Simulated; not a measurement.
# One crystal, many levels of theory: Ge3N4 (Fd-3m), part 2 of 2

What gap does each level of theory give for Ge3N4 (Fd-3m), and in what time?

Density functionals, hybrids and G0W0, plane waves, PAW. Known limits of the many-body steps: finite bands, screening cutoff and k mesh; no spin-orbit coupling in G0W0.

So far. Step 5 (HSE06 on the 4×4×4 mesh): Over mesh and listed points the gap is 3.203 eV, from k = (0.300, 0.300, 0.600) to k = Γ. The least direct gap found is 3.243 eV, at k = Γ. HSE06 against PBE: 3.203 − 1.886 = +1.317 eV. The runs also differ in mesh (6×6×6 and 4×4×4), so how much of this comes from the functional alone is not known. Step 6 (PBE0 on the 4×4×4 mesh): Over mesh and listed points the gap is 3.904 eV, from k = (0.000, 0.250, -0.250) to k = Γ. The least direct gap found is 3.946 eV, at k = Γ.

In doubt: masses and optical values from hybrid runs of this build are listed as unsure (step 9), which bears on the screening that GW takes from such a start.

**7. DDH-PBE0 on the 4×4×4 mesh**

The input asks for a share of exact exchange of one over the crystal's ε∞, which the program works out first.

This step: DFT, dielectric-dependent PBE0 (fraction 1/eps_inf of PBE), plane waves, PAW; PAW set soft_1.

File input.yaml:

```yaml
crystal:
  lattice:
    - [0.0, 4.15455, 4.15455]
    - [4.15455, 0.0, 4.15455]
    - [4.15455, 4.15455, 0.0]
  atoms:
    - { symbol: Ge, position: [0.625, 0.625, 0.625] }
    - { symbol: Ge, position: [0.125, 0.625, 0.625] }
    - { symbol: Ge, position: [0.625, 0.625, 0.125] }
    - { symbol: Ge, position: [0.625, 0.125, 0.625] }
    - { symbol: Ge, position: [0.0, 0.0, 0.0] }
    - { symbol: Ge, position: [0.25, 0.25, 0.25] }
    - { symbol: "N", position: [0.3832, 0.3832, 0.3832] }
    - { symbol: "N", position: [0.3996, 0.8668, 0.8668] }
    - { symbol: "N", position: [0.3832, 0.3832, 0.8504] }
    - { symbol: "N", position: [0.8668, 0.3996, 0.8668] }
    - { symbol: "N", position: [0.8504, 0.3832, 0.3832] }
    - { symbol: "N", position: [0.8668, 0.8668, 0.8668] }
    - { symbol: "N", position: [0.3832, 0.8504, 0.3832] }
    - { symbol: "N", position: [0.8668, 0.8668, 0.3996] }
  host: atoms
kpoints:
  mp_grid: { grid: [4, 4, 4] }
  band_path:
    path:
      - [0.0, 0.0, 0.0]
      - [0.5, 0.0, 0.5]
      - [0.625, 0.25, 0.625]
      - [0.375, 0.375, 0.75]
      - [0.5, 0.5, 0.5]
      - [0.5, 0.25, 0.75]
      - [0.3, 0.3, 0.6]
    npoints: 1
hamiltonian:
  xc:
    exchange: pbe
    correlation: pbe
    exx: { coeff: inverse_dielectric }
  pseudopotentials: { kind: paw, paw: { folder: soft_1 } }
scf:
  occupations: { method: fixed }
  n_extra_bands: 8
output:
  eigenvalues: true
```

Run with:

```console
$ dft run input.yaml --threads 2 --pin off --max-ram 73728MiB --backend cuda --events-out ev --progress --plain --runs-dir out --devices 1 --max-vram 13GiB
```

Numbers of over 12 decimals in the logs are rounded to 6 here.

Output:

```text
[...]
the fraction of exact exchange is that of a crystal of Ge6N8
GPUs: using 1 of 1 available (devices: 1).
[...]
a weight of exact exchange comes from the crystal, and the text's number only plans the run
Solving k-mesh 4×4×4 for the fraction of exact exchange
[...]
Fermi energy:    10.879363 eV
[...]
--- Band table (eV; the first three rows and the last of 8) ---
  k-point 0: bands = [... 58 lower, 10.5383, 10.8528, 10.8528, 10.8528, 13.8735, 14.0505, 14.0505, 14.0505, ... 4 higher]
  k-point 1: bands = [... 58 lower, 10.2821, 10.5845, 10.7694, 10.7694, 14.6152, 15.0622, 15.0622, 15.4192, ... 4 higher]
  k-point 2: bands = [... 58 lower, 10.1771, 10.2780, 10.7726, 10.7726, 15.5492, 15.6925, 16.7986, 16.7986, ... 4 higher]
  k-point 7: bands = [... 58 lower, 9.6606, 9.6606, 10.4419, 10.4419, 17.2203, 17.2203, 17.7666, 17.7666, ... 4 higher]
[key lines of the parts left out:]
Free energy (F): -28843.413241 eV
```

The job ended after 84 s (1 × NVIDIA H100 80GB HBM3 (shared by 6 runs) with 2 threads of AMD EPYC 7R13 (Zen 3), shared host; peak memory 1.8 GiB).

This step gave:

| Item | Value |
| --- | --- |
| gap | 2.993 eV |
| valence top at | k = (0.300, 0.300, 0.600) |
| conduction bottom at | Γ |
| least direct gap | 3.021 eV |
| exact-exchange fraction | 0.1403 |

Over mesh and listed points the gap is 2.993 eV, from k = (0.300, 0.300, 0.600) to k = Γ. The least direct gap found is 3.021 eV, at k = Γ. DDH-PBE0 against HSE06: 2.993 − 3.203 = −0.210 eV, with the same mesh, files and cutoff, and both edges at the same k points.

**8. G0W0@PBE, 4×4×4 mesh, 786 empty bands, screening to 180 eV, PAW set soft_1 files**

G0W0 replaces the xc potential by a self-energy built once from the orbitals of the start. Levels are corrected in the window of bands that the input names, at points of the mesh.

This step: G0W0 on PBE, plane waves, PAW; PAW set soft_1.

input.yaml: that of step 7 with these lines changed.

```diff
@@ -20,20 +20,6 @@
     - { symbol: "N", position: [0.8668, 0.8668, 0.3996] }
-  host: atoms
 kpoints:
   mp_grid: { grid: [4, 4, 4] }
-  band_path:
-    path:
-      - [0.0, 0.0, 0.0]
-      - [0.5, 0.0, 0.5]
-      - [0.625, 0.25, 0.625]
-      - [0.375, 0.375, 0.75]
-      - [0.5, 0.5, 0.5]
-      - [0.5, 0.25, 0.75]
-      - [0.3, 0.3, 0.6]
-    npoints: 1
 hamiltonian:
-  xc:
-    exchange: pbe
-    correlation: pbe
-    exx: { coeff: inverse_dielectric }
+  xc: pbe
   pseudopotentials: { kind: paw, paw: { folder: soft_1 } }
@@ -41,4 +27,7 @@
   occupations: { method: fixed }
-  n_extra_bands: 8
-output:
-  eigenvalues: true
+gw:
+  n_empty_bands: 786
+  ecut_chi: 180.0
+  qp_bands: [v4, c4]
+  qp_kpoints: band_edges
+  screening: { model: contour_deformation }
```

Output:

```text
GPUs: using 1 of 1 available (devices: 1).
[...]
GPU FFT provider: cuFFT
GPU libraries: cuBLAS 13.8.2, cuFFT 12.4.0, cuSOLVER 12.3.4
Crystal: 14 atoms, lattice volume = 143.417 Å³
Basis set: ecut = 420 eV, 2741 PW (Γ)
Bands: 76, of which v1, the nominal top of the filled ones, is band 62 counted from 1 (61 counted from 0)
Symmetry: 48 space group operations
[...]
k-points: 8 of 64
[...]
0    66     13.6668   -10.8905    -3.9585   -15.1281  0.8149    13.9465    13.9460  root
[...]
7    63     16.5868   -12.8601    -5.0821   -18.6900  0.7758    17.3416    17.3345  root
     7    64     16.5868   -12.8601    -5.0821   -18.6900  0.7758    17.3416    17.3345  root
     7    65     17.1341   -13.1267    -5.0610   -18.9230  0.7842    17.8757    17.8694  root
     7    66     17.1341   -13.1267    -5.0610   -18.9230  0.7842    17.8757    17.8694  root
[key lines of the parts left out:]
SCF converged after 9 iterations
Free energy (F): -28840.597995 eV
Fermi energy:    11.533242 eV
```

The job ended after 73 s (1 × NVIDIA H100 80GB HBM3 (shared by 6 runs) with 2 threads; peak memory 2.6 GiB; 98 s of CPU time).

Numbers from this step:

| Property | Result |
| --- | --- |
| bands summed | 848 |
| RPA ε∞ on this mesh (eigenvalues) | 7.017, 7.017, 7.017 |
| plane waves in the screening matrix | 749 |
| G0W0 gap over the corrected points | 2.945 eV |
| k of the valence top | 0, 0.25, -0.25 |
| k of the conduction bottom | 0, 0, 0 |
| starting gap on the mesh | 1.888 eV |
| Z at the valence top | 0.7683 |
| Z at the conduction bottom | 0.8149 |
| least direct G0W0 gap over the corrected points | 2.975 eV |

Over all 8 irreducible mesh points the G0W0 gap is 2.945 eV, from k = (0.000, 0.250, -0.250) to k = Γ. The PBE gap of this run on the mesh is 1.888 eV. Other states bound it: the two that bound the G0W0 gap lie 2.134 eV apart in PBE, so state for state the correction is 2.945 − 2.134 = +0.811 eV, while gap against gap it is 2.945 − 1.888 = +1.057 eV.

**9. G0W0@HSE06, 4×4×4 mesh, 365 empty bands, screening to 108 eV, PAW set soft_1 files**

This step: G0W0 on HSE06, plane waves, PAW; PAW set soft_1.

input.yaml: that of step 8 with these lines changed.

```diff
@@ -23,3 +23,3 @@
 hamiltonian:
-  xc: pbe
+  xc: hse06
   pseudopotentials: { kind: paw, paw: { folder: soft_1 } }
@@ -28,4 +28,4 @@
 gw:
-  n_empty_bands: 786
-  ecut_chi: 180.0
+  n_empty_bands: 365
+  ecut_chi: 108
   qp_bands: [v4, c4]
```

Output:

```text
GPUs: using 1 of 1 available (devices: 1).
[...]
GPU FFT provider: cuFFT
GPU libraries: cuBLAS 13.8.2, cuFFT 12.4.0, cuSOLVER 12.3.4
Crystal: 14 atoms, lattice volume = 143.417 Å³
Basis set: ecut = 420 eV, 2741 PW (Γ)
Bands: 76, of which v1, the nominal top of the filled ones, is band 62 counted from 1 (61 counted from 0)
Symmetry: 48 space group operations
[...]
k-points: 8 of 64
[...]
0    65     14.0259   -10.3100    -3.7049   -14.3681  0.8408    14.3798    14.3792  root
     0    66     14.0259   -10.3100    -3.7049   -14.3681  0.8408    14.3798    14.3792  root
[...]
7    63     17.3450   -12.4223    -4.4898   -17.5819  0.8097    18.0184    18.0148  root
     7    64     17.3450   -12.4223    -4.4898   -17.5819  0.8097    18.0184    18.0148  root
     7    65     17.8975   -12.6852    -4.4997   -17.8557  0.8154    18.5716    18.5682  root
     7    66     17.8975   -12.6852    -4.4997   -17.8557  0.8154    18.5716    18.5682  root
[key lines of the parts left out:]
Free energy (F): -28845.358368 eV
Fermi energy:    10.731229 eV
```

Wall time 59 s (1 × NVIDIA H100 80GB HBM3 (shared by 6 runs) with 2 threads); peak memory 2.4 GiB; 83 s of CPU time.

Numbers from this step:

* bands summed: 427
* RPA ε∞ on this mesh (eigenvalues): 5.439, 5.439, 5.439
* plane waves in the screening matrix: 339
* G0W0 gap over the corrected points: 3.407 eV
* k of the valence top: 0, 0.25, -0.25
* k of the conduction bottom: 0, 0, 0
* starting gap on the mesh: 3.204 eV
* Z at the valence top: 0.8007
* Z at the conduction bottom: 0.8408
* least direct G0W0 gap over the corrected points: 3.454 eV

Over all 8 irreducible mesh points the G0W0 gap is 3.407 eV, from k = (0.000, 0.250, -0.250) to k = Γ. The HSE06 gap of this run on the mesh is 3.204 eV. Other states bound it: the two that bound the G0W0 gap lie 3.295 eV apart in HSE06, so state for state the correction is 3.407 − 3.295 = +0.112 eV, while gap against gap it is 3.407 − 3.204 = +0.203 eV. G0W0@HSE06 against G0W0@PBE with 427 bands (a further run, in the table below): 3.407 − 2.891 = +0.516 eV, with the same mesh, files and cutoffs, and both edges at the same k points.

**10. G0W0@LDA, 4×4×4 mesh, 365 empty bands, screening to 108 eV, PAW set soft_1 files**

This step: G0W0 on LDA, plane waves, PAW; PAW set soft_1.

input.yaml: that of step 9 with these lines changed.

```diff
@@ -23,4 +23,4 @@
 hamiltonian:
-  xc: hse06
-  pseudopotentials: { kind: paw, paw: { folder: soft_1 } }
+  xc: lda
+  pseudopotentials: { kind: paw, paw: { folder: soft_1 }, xc_functional: pbe }
 scf:
```

Output:

```text
GPUs: using 1 of 1 available (devices: 1).
[...]
GPU FFT provider: cuFFT
GPU libraries: cuBLAS 13.8.2, cuFFT 12.4.0, cuSOLVER 12.3.4
Crystal: 14 atoms, lattice volume = 143.417 Å³
Basis set: ecut = 420 eV, 2741 PW (Γ)
Bands: 76, of which v1, the nominal top of the filled ones, is band 62 counted from 1 (61 counted from 0)
Symmetry: 48 space group operations
[...]
k-points: 8 of 64
[...]
0    66     13.1715   -11.0017    -3.7795   -15.6309  0.8145    14.0262    14.0211  root
[...]
7    63     16.1405   -12.8982    -4.8326   -19.0466  0.7767    17.4812    17.4563  root
     7    64     16.1405   -12.8982    -4.8326   -19.0466  0.7767    17.4812    17.4563  root
     7    65     16.6673   -13.1500    -4.8009   -19.2948  0.7852    18.0353    18.0112  root
     7    66     16.6673   -13.1500    -4.8009   -19.2948  0.7852    18.0353    18.0112  root
[key lines of the parts left out:]
SCF converged after 9 iterations
Free energy (F): -28286.781080 eV
Fermi energy:    11.198780 eV
```

Elapsed: 30 s, on 1 × NVIDIA H100 80GB HBM3 (shared by 6 runs) with 2 threads; peak memory 1.5 GiB.

Numbers from this step:

```
bands summed                                    : 427
RPA ε∞ on this mesh (eigenvalues)               : 7.191, 7.191, 7.191
plane waves in the screening matrix             : 339
G0W0 gap over the corrected points              : 2.913 eV
k of the valence top                            : 0, 0.25, -0.25
k of the conduction bottom                      : 0, 0, 0
starting gap on the mesh                        : 1.896 eV
Z at the valence top                            : 0.7702
Z at the conduction bottom                      : 0.8145
least direct G0W0 gap over the corrected points : 2.949 eV
```

Over all 8 irreducible mesh points the G0W0 gap is 2.913 eV, from k = (0.000, 0.250, -0.250) to k = Γ. The LDA gap of this run on the mesh is 1.896 eV. Other states bound it: the two that bound the G0W0 gap lie 1.973 eV apart in LDA, so state for state the correction is 2.913 − 1.973 = +0.940 eV, while gap against gap it is 2.913 − 1.896 = +1.017 eV. G0W0@LDA against G0W0@HSE06 with 427 bands: 2.913 − 3.407 = −0.494 eV, with the same mesh, files and cutoffs, and both edges at the same k points.

**11. All levels together**

Each gap is the least one over the points named; times are wall times on shared hosts, not benchmarks. A G0W0 time includes the run's own self-consistent start. Runs with listed points see these and the mesh alone, so an edge that moves elsewhere is missed. Rows marked * are further runs, not shown as steps, whose inputs differ from the G0W0 step on the same start in the columns given; solver thresholds can differ too.

| level | mesh | files, cutoff | bands summed, screening | points | gap (eV) | valence top | conduction bottom | least direct gap (eV) | time |
| --- | --- | --- | --- | --- | --- | --- | --- | --- | --- |
| LDA | 6×6×6 | soft_1 PAW, 420 eV | - | mesh and listed points | 1.893 | (0.300, 0.300, 0.600) | Γ | 1.901 | 6.5 s |
| PBE | 6×6×6 | soft_1 PAW, 420 eV | - | mesh and path | 1.886 | (0.300, 0.300, 0.600) | Γ | 1.895 | 10 s |
| PBE+SOC | 6×6×6 | soft_1 PAW, 420 eV | - | mesh and listed points | 1.887 | (0.300, 0.300, 0.600) | Γ | 1.894 | 7.2 s |
| HSE06 | 4×4×4 | soft_1 PAW, 420 eV | - | mesh and listed points | 3.203 | (0.300, 0.300, 0.600) | Γ | 3.243 | 56 s |
| PBE0 | 4×4×4 | soft_1 PAW, 420 eV | - | mesh and listed points | 3.904 | (0.000, 0.250, -0.250) | Γ | 3.946 | 59 s |
| DDH-PBE0 | 4×4×4 | soft_1 PAW, 420 eV | - | mesh and listed points | 2.993 | (0.300, 0.300, 0.600) | Γ | 3.021 | 84 s |
| G0W0@PBE* | 4×4×4 | soft_1 PAW, 420 eV | 191, 54 eV | all 8 irreducible mesh points | 2.784 | (0.000, 0.250, -0.250) | Γ | 2.837 | 11 s |
| G0W0@PBE* | 4×4×4 | soft_1 PAW, 420 eV | 427, 108 eV | all 8 irreducible mesh points | 2.891 | (0.000, 0.250, -0.250) | Γ | 2.927 | 28 s |
| G0W0@PBE | 4×4×4 | soft_1 PAW, 420 eV | 848, 180 eV | all 8 irreducible mesh points | 2.945 | (0.000, 0.250, -0.250) | Γ | 2.975 | 73 s |
| G0W0@PBE* | 2×2×2 | soft_1 PAW, 420 eV | 427, 108 eV | all 3 irreducible mesh points | 2.766 | Γ | Γ | 2.766 | 5.9 s |
| G0W0@HSE06 | 4×4×4 | soft_1 PAW, 420 eV | 427, 108 eV | all 8 irreducible mesh points | 3.407 | (0.000, 0.250, -0.250) | Γ | 3.454 | 59 s |
| G0W0@LDA | 4×4×4 | soft_1 PAW, 420 eV | 427, 108 eV | all 8 irreducible mesh points | 2.913 | (0.000, 0.250, -0.250) | Γ | 2.949 | 30 s |

**12. Summary of results**

| Item | Value |
| --- | --- |
| LDA, over mesh and listed points | 1.893 eV |
| PBE, over mesh and path | 1.886 eV |
| PBE+SOC, over mesh and listed points | 1.887 eV |
| HSE06, over mesh and listed points | 3.203 eV |
| PBE0, over mesh and listed points | 3.904 eV |
| DDH-PBE0, over mesh and listed points | 2.993 eV |
| G0W0@PBE (848 bands, 4×4×4), over all 8 irreducible mesh points | 2.945 eV |
| G0W0@HSE06, over all 8 irreducible mesh points | 3.407 eV |
| G0W0@LDA, over all 8 irreducible mesh points | 2.913 eV |
| known limits | finite bands, screening cutoff and k mesh; no spin-orbit coupling in G0W0 |

In words: The rows run from 1.886 eV (PBE) to 3.904 eV (PBE0). They differ in mesh, bands and screening cutoff of G0W0 and the points over which the gap was sought as well as in level, so only pairs that share these are like for like. PBE against LDA: 1.886 − 1.893 = −0.007 eV, with the same mesh, files and cutoff, and both edges at the same k points. PBE+SOC against PBE: 1.887 − 1.886 = +0.001 eV, with the same mesh, set of files (read in its fully relativistic form for the spin-orbit run) and cutoff, and both edges at the same k points. The spin-orbit run sees mesh and listed points alone, so its gap is an upper bound: the coupling can move an edge off these points, and the change over the zone, its sign included where it is small, is not known. DDH-PBE0 against HSE06: 2.993 − 3.203 = −0.210 eV, with the same mesh, files and cutoff, and both edges at the same k points. G0W0@HSE06 against G0W0@PBE with 427 bands: 3.407 − 2.891 = +0.516 eV, with the same mesh, files and cutoffs, and both edges at the same k points. G0W0@LDA against G0W0@HSE06 with 427 bands: 2.913 − 3.407 = −0.494 eV, with the same mesh, files and cutoffs, and both edges at the same k points. The dielectric-dependent hybrid took 0.140 of exact exchange, against 0.25 in PBE0. G0W0@PBE (848 bands, 4×4×4) moves the gap of its own start on the mesh by 2.945 − 1.888 = +1.057 eV, with other states at the edges (they lie 2.134 eV apart at the start). Over mesh and path, PBE puts the valence top at k = (0.300, 0.300, 0.600), where no G0W0 correction was computed. The G0W0 gap over the whole zone is therefore not known from this run; at its settings it can only be equal to or under the 2.945 eV found, and no correction is carried over from another point. For the start itself the gap is 1.886 eV over mesh and path and 1.888 eV on the mesh of the G0W0 run, in runs that differ in mesh (6×6×6 and 4×4×4). G0W0@HSE06 moves the gap of its own start on the mesh by 3.407 − 3.204 = +0.203 eV, with other states at the edges (they lie 3.295 eV apart at the start). Over mesh and listed points, HSE06 puts the valence top at k = (0.300, 0.300, 0.600), which is no corrected point. The start's gap on the mesh of the G0W0 run, 3.204 eV, is no wider than the 3.203 eV found there, so it is not shown that this mesh misses an edge. Levels at other points were not corrected, so a lower G0W0 gap elsewhere in the zone is not ruled out. G0W0@LDA moves the gap of its own start on the mesh by 2.913 − 1.896 = +1.017 eV, with other states at the edges (they lie 1.973 eV apart at the start). Over mesh and listed points, LDA puts the valence top at k = (0.300, 0.300, 0.600), where no G0W0 correction was computed. The G0W0 gap over the whole zone is therefore not known from this run; at its settings it can only be equal to or under the 2.913 eV found, and no correction is carried over from another point. For the start itself the gap is 1.893 eV over mesh and listed points and 1.896 eV on the mesh of the G0W0 run, in runs that differ in mesh (6×6×6 and 4×4×4). What spin-orbit coupling does to the G0W0 levels was not computed, so no sum with the G0W0 gap is formed. For G0W0@PBE: from 191 bands and 54 eV to 848 bands and 180 eV the gap moves by 2.945 − 2.784 = +0.161 eV (rung by rung 2.784, 2.891, 2.945 eV); bands and screening cutoff rise together, so their parts are not told apart. A line in one over the bands through the two highest rungs gives 2.945 + (2.945 − 2.891) × 427 / (848 − 427) = 3.000 eV, and through the pair below 2.891 + (2.891 − 2.784) × 191 / (427 − 191) = 2.978 eV. Carried level by level, other states would bound the gap (2.885 eV), so the limit is not known. The other G0W0 rows are shown at one basis each (427 bands), so their distance from the limit is not known here. With the 2×2×2 mesh in place of the 4×4×4 mesh and all else as in the G0W0@PBE row with 427 bands, the gap differs by 2.766 − 2.891 = −0.125 eV, and that of the start by 1.856 − 1.888 = −0.032 eV; an edge lies at another k point, so this need not be the shift of one pair of states. The G0W0 runs are scalar-relativistic. G0W0@PBE runs of this series with other atomic data on the same mesh, not shown as steps, give 2.902 eV (hard PAW, 870 eV, 427 bands, screening to 108 eV; the table's row with the same empty bands and screening cutoff has 2.891 eV); where bands and cutoffs differ too, the part of the files is not isolated.

[Paths, hosts, dates, memory and timing lines, banners, echoed tables and standing remarks are left out of the program output.]

[Logs are printed without paths, hosts, clocks, repeated set-up lines and the standing remarks that a program may print on its own settings, such as how far it seeks lower states.]

[Runs of the session that timed out or met a known fault of the program may be left out.]

[Cells called generated may have been cut or substituted from an entry of the Crystallography Open Database or the Materials Project.]

[Hosts, paths, dates, database ids (printed as entryN), source tags and the programs' standing remarks are cut or masked in the printed files.]

[Where an RPA ε∞ is given, it is that of the G0W0 mesh and is not shown converged in it. Names of k-points follow the symmetry that the program found, which can be lower than the space group named. Band edges on a path are those of the sampled points; other points can move an edge, and change direct to indirect where valleys lie close.]

[Hybrid gaps are those of their k-mesh and are not shown converged in it.]
